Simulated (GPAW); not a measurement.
Planning a run of GPAW 26.7.0 on ZnS2 (Pa-3). The input:

```python
import json
import numpy as np
from gpaw.mpi import world
from ase import Atoms
from gpaw import GPAW, PW, FermiDirac

atoms = Atoms(['Zn', 'Zn', 'Zn', 'Zn', 'S', 'S', 'S', 'S', 'S', 'S', 'S', 'S'],
    cell=[[5.9454304600, 0.0000000000, 0.0000000000],
      [0.0000000000, 5.9454304600, 0.0000000000],
      [0.0000000000, 0.0000000000, 5.9454304600]],
    scaled_positions=[[0.5000000000, 0.5000000000, 0.0000000000],
      [0.5000000000, 0.0000000000, 0.5000000000],
      [0.0000000000, 0.5000000000, 0.5000000000],
      [0.0000000000, 0.0000000000, 0.0000000000],
      [0.1002463900, 0.8997536100, 0.3997536100],
      [0.8997536100, 0.3997536100, 0.1002463900],
      [0.3997536100, 0.1002463900, 0.8997536100],
      [0.6002463900, 0.6002463900, 0.6002463900],
      [0.8997536100, 0.1002463900, 0.6002463900],
      [0.1002463900, 0.6002463900, 0.8997536100],
      [0.6002463900, 0.8997536100, 0.1002463900],
      [0.3997536100, 0.3997536100, 0.3997536100]],
    pbc=(True, True, True))
calc = GPAW(mode=PW(600),
    xc='LDA',
    kpts={'size': (4, 4, 4), 'gamma': True},
    occupations=FermiDirac(0.001),
    nbands=-12,
    convergence={'density': 1e-6, 'bands': -3},
    maxiter=100,
    txt='gs.txt')
atoms.calc = calc
res = {'energy': atoms.get_potential_energy()}
kpts = calc.get_ibz_k_points()
res['kpts'] = kpts
res['eigenvalues'] = [calc.get_eigenvalues(kpt=k) for k in range(len(kpts))]
res['n_electrons'] = calc.get_number_of_electrons()
calc.write('gs.gpw')

if world.rank == 0:
    with open('result.json', 'w') as f:
        json.dump(res, f, default=lambda x: x.tolist())
```

```sh
mpirun -n 4 gpaw python run.py
```

How long will it take on 4 MPI ranks of AMD EPYC 9R14 (Zen 4), shared host, and how much memory?

It took 73 s; on shared hardware allow 37 s to 2.4 min. Peak host memory was 1.2 GiB.

[Paths, hosts, dates, memory and timing lines, banners, echoed tables and standing remarks are left out of the program output.]

[Logs are printed without paths, hosts, clocks, repeated set-up lines and the standing remarks that a program may print on its own settings, such as how far it seeks lower states.]

[Runs of the session that timed out or met a known fault of the program may be left out.]

[Hosts, paths, dates, database ids (printed as entryN), source tags and the programs' standing remarks are cut or masked in the printed files.]
